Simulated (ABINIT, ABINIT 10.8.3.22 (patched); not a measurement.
# CaO (Fm-3m): RPA correlation energy against the basis

Aim: the RPA correlation energy of CaO (Fm-3m) as bands and response cutoff rise.

Program: ABINIT 10.8.3.22 (patched build). Level of theory: PBE and many-body steps on it, plane waves. Results are calculated unless marked as measured.

This is a report of a sequence of runs, with most program output left out.

## 1. Set-up

It takes space group Fm-3m (No. 225, cubic). Conventional cell: a = 4.807 Å, b = 4.807 Å, c = 4.807 Å, α = 90.00°, β = 90.00°, γ = 90.00°. Nearest to Ca lie 6 O at 2.40 Å. Nearest to O lie 6 Ca at 2.40 Å. Farther neighbours and most contacts between anions are not listed.

Coordinates:

```cif
data_structure
_symmetry_space_group_name_H-M 'Fm-3m'
_symmetry_Int_Tables_number 225
_cell_length_a 4.8071
_cell_length_b 4.8071
_cell_length_c 4.8071
_cell_angle_alpha 90.000
_cell_angle_beta 90.000
_cell_angle_gamma 90.000
_cell_volume 111.08
loop_
_atom_site_label
_atom_site_type_symbol
_atom_site_symmetry_multiplicity
_atom_site_Wyckoff_symbol
_atom_site_fract_x
_atom_site_fract_y
_atom_site_fract_z
_atom_site_occupancy
Ca1 Ca 4 a 0.00000 0.00000 0.00000 1
O1 O 4 b 0.50000 0.00000 0.00000 1
```

The cell and positions are those that the Materials Project relaxed with its own functionals (PBE, PBE+U or r2SCAN), kept fixed.

## 2. Empty states on the mesh, 4×4×4 mesh, 176 bands

This step: ABINIT 10.8.3.22 (patched build); DFT, PBE, plane waves, norm-conserving pseudopotentials.

The sums over transitions need many empty states on a uniform mesh; this step solves for them.

Contents of run.abi:

```
acell 3*1.0 Angstrom
rprim 
  -0.000000000000 2.403555696000 2.403555696000
  2.403555696000 -0.000000000000 2.403555696000
  2.403555696000 2.403555696000 -0.000000000000
ntypat 2
znucl 20 8
natom 2
typat 1 2
xred 
  0.000000000000 0.000000000000 0.000000000000
  0.500000000000 0.500000000000 0.500000000000
pp_dirpath "pseudos"
pseudos "Ca.upf, O.upf"
ecut 36
ngkpt 4 4 4
nshiftk 1
shiftk 0 0 0
kptopt 1
chksymbreak 0
iscf -2
irdden 1
istwfk *1
nband 176
nbdbuf 16
tolwfr 1e-09
nstep 60
prtvol 0
indata_prefix "in"
outdata_prefix "out"
tmpdata_prefix "tmp"
```

Run with:

```console
$ abinit run.abi > log
```

The job ended after 57 s (1 MPI rank of Arm Neoverse V2, shared host; peak memory 0.1 GiB).

This step gave:

| Quantity | Value |
| --- | --- |
| gap | 3.662 eV |
| k of the valence top | 0, 0, 0 |
| k of the conduction bottom | 0.5, 0.5, 0 |
| least direct gap | 4.035 eV |
| k points computed | 8 |
| lowest point of the top converged band, above the valence top | 164.7764 eV |

On this mesh the gap is 3.662 eV.

The density comes from a self-consistent run that is not shown.

## 3. RPA energy: 4×4×4 mesh, 33 bands, screening to 65.3 eV

The RPA dielectric matrix is built and inverted for each q.

This step: RPA screening on PBE, plane waves, norm-conserving pseudopotentials.

Edit run.abi of step 2 so:

```diff
@@ -20,10 +20,15 @@
 chksymbreak 0
-iscf -2
-irdden 1
 istwfk *1
-nband 176
-nbdbuf 16
-tolwfr 1e-09
-nstep 60
-prtvol 0
+occopt 1
+irdwfk 1
+optdriver 3
+nband 33
+ecuteps 2.4
+inclvkb 2
+awtr 1
+symchi 1
+gwcalctyp 1
+nfreqre 0
+nfreqim 8
+gwrpacorr 1
 indata_prefix "in"
```

Run with:

```console
$ abinit run.abi > log
```

Wall time 6.5 s (1 MPI rank); peak memory 0.13 GiB.

This step gave:

* ε∞ with local fields, on this mesh, along the program's q direction: 3.769
* the same without local fields: 4.018
* plasma frequency: 28.19 eV
* plane waves in the screening matrix: 27
* RPA correlation energy: -8.473 eV

Local fields lower ε∞ by 6 %. On a Γ-centred mesh this coarse the value itself is usually too large, while a short band sum pulls it down.

## 4. RPA energy: 4×4×4 mesh, 61 bands, screening to 108.8 eV

Edit run.abi of step 3 so:

```diff
@@ -24,4 +24,4 @@
 optdriver 3
-nband 33
-ecuteps 2.4
+nband 61
+ecuteps 4
 inclvkb 2
```

Run with:

```console
$ abinit run.abi > log
```

Wall time 14 s (1 MPI rank); peak memory 0.18 GiB.

This step gave:

* ε∞ with local fields, on this mesh, along the program's q direction: 3.702
* the same without local fields: 4.037
* plasma frequency: 28.19 eV
* plane waves in the screening matrix: 65
* RPA correlation energy: -14.42 eV

## 5. RPA energy: 4×4×4 mesh, 106 bands, screening to 163.3 eV

Edit run.abi of step 4 so:

```diff
@@ -24,4 +24,4 @@
 optdriver 3
-nband 61
-ecuteps 4
+nband 106
+ecuteps 6
 inclvkb 2
```

Run with:

```console
$ abinit run.abi > log
```

It took 44 s on 1 MPI rank; peak memory 0.3 GiB.

This step gave:

- ε∞ with local fields, on this mesh, along the program's q direction: 3.685
- the same without local fields: 4.041
- plasma frequency: 28.19 eV
- plane waves in the screening matrix: 137
- RPA correlation energy: -19.12 eV

## 6. RPA energy: 4×4×4 mesh, 160 bands, screening to 215 eV

Edit run.abi of step 5 so:

```diff
@@ -24,4 +24,4 @@
 optdriver 3
-nband 106
-ecuteps 6
+nband 160
+ecuteps 7.9
 inclvkb 2
```

Run with:

```console
$ abinit run.abi > log
```

Elapsed: 94 s, on 1 MPI rank; peak memory 0.41 GiB.

Numbers from this step:

```yaml
eps_infinity_with_local_fields_on_this_mesh_along_the_program_s_q_direction: 3.683
the_same_without_local_fields: 4.042
plasma_frequency: 28.19 eV
plane_waves_in_the_screening_matrix: 181
rpa_correlation_energy: -21.34 eV
```

## 7. RPA energy: 4×4×4 mesh, 61 bands, screening to 136.1 eV, 14 frequencies

Edit run.abi of step 6 so:

```diff
@@ -24,4 +24,4 @@
 optdriver 3
-nband 160
-ecuteps 7.9
+nband 61
+ecuteps 5
 inclvkb 2
@@ -31,3 +31,3 @@
 nfreqre 0
-nfreqim 8
+nfreqim 14
 gwrpacorr 1
```

Run with:

```console
$ abinit run.abi > log
```

Elapsed: 26 s, on 1 MPI rank; peak memory 0.19 GiB.

This step gave:

| Quantity | Value |
| --- | --- |
| ε∞ with local fields, on this mesh, along the program's q direction | 3.684 |
| the same without local fields | 4.037 |
| plasma frequency | 28.19 eV |
| plane waves in the screening matrix | 113 |
| RPA correlation energy | -16.25 eV |

## 8. The rungs together

Times are wall times on 1 MPI rank of Arm Neoverse V2, shared host, good to a factor of about two.

```tsv
bands	cutoff (eV)	plane waves	frequencies	E_c (eV/atom)	time
33	65.3	27	8	-4.236	6.5 s
61	108.8	65	8	-7.208	14 s
106	163.3	137	8	-9.560	44 s
160	215	181	8	-10.672	94 s
61	136.1	113	14	-8.127	26 s
```

## 9. Outcome

| Property | Result |
| --- | --- |
| 4×4×4 mesh, 33 bands, screening to 65.3 eV | -4.236 eV/atom |
| 4×4×4 mesh, 61 bands, screening to 108.8 eV | -7.208 eV/atom |
| 4×4×4 mesh, 106 bands, screening to 163.3 eV | -9.560 eV/atom |
| 4×4×4 mesh, 160 bands, screening to 215 eV | -10.672 eV/atom |
| limit by the two highest rungs | -12.85 eV/atom |

In words: Rows off the diagonal of bands and cutoff are checks and stay out of the ladder. The energy is still falling: −1.112 eV/atom over the last rung. A line in cutoff^(−3/2) puts the limit near -12.85 eV/atom, 20 % beyond the top rung; the pair below gives -12.36, so the estimate is rough. The value holds the valence electrons of these pseudopotentials alone, on one mesh; differences between structures converge far faster than the total.

[Paths, hosts, dates, memory and timing lines, banners, echoed tables and standing remarks are left out of the program output.]

[Logs are printed without paths, hosts, clocks, repeated set-up lines and the standing remarks that a program may print on its own settings, such as how far it seeks lower states.]

[Runs of the session that timed out or met a known fault of the program may be left out.]

[Hosts, paths, dates, database ids (printed as entryN), source tags and the programs' standing remarks are cut or masked in the printed files.]

[G0W0 gaps are taken among the corrected bands and points alone; a level outside them can change the order at an edge.]

[Where the unnamed code stands beside ABINIT at settings called matched, ABINIT's density can come from a denser mesh and the files from another edition; pairs whose starting gaps differed by over 0.03 eV were left out, so agreement reads better than it is.]
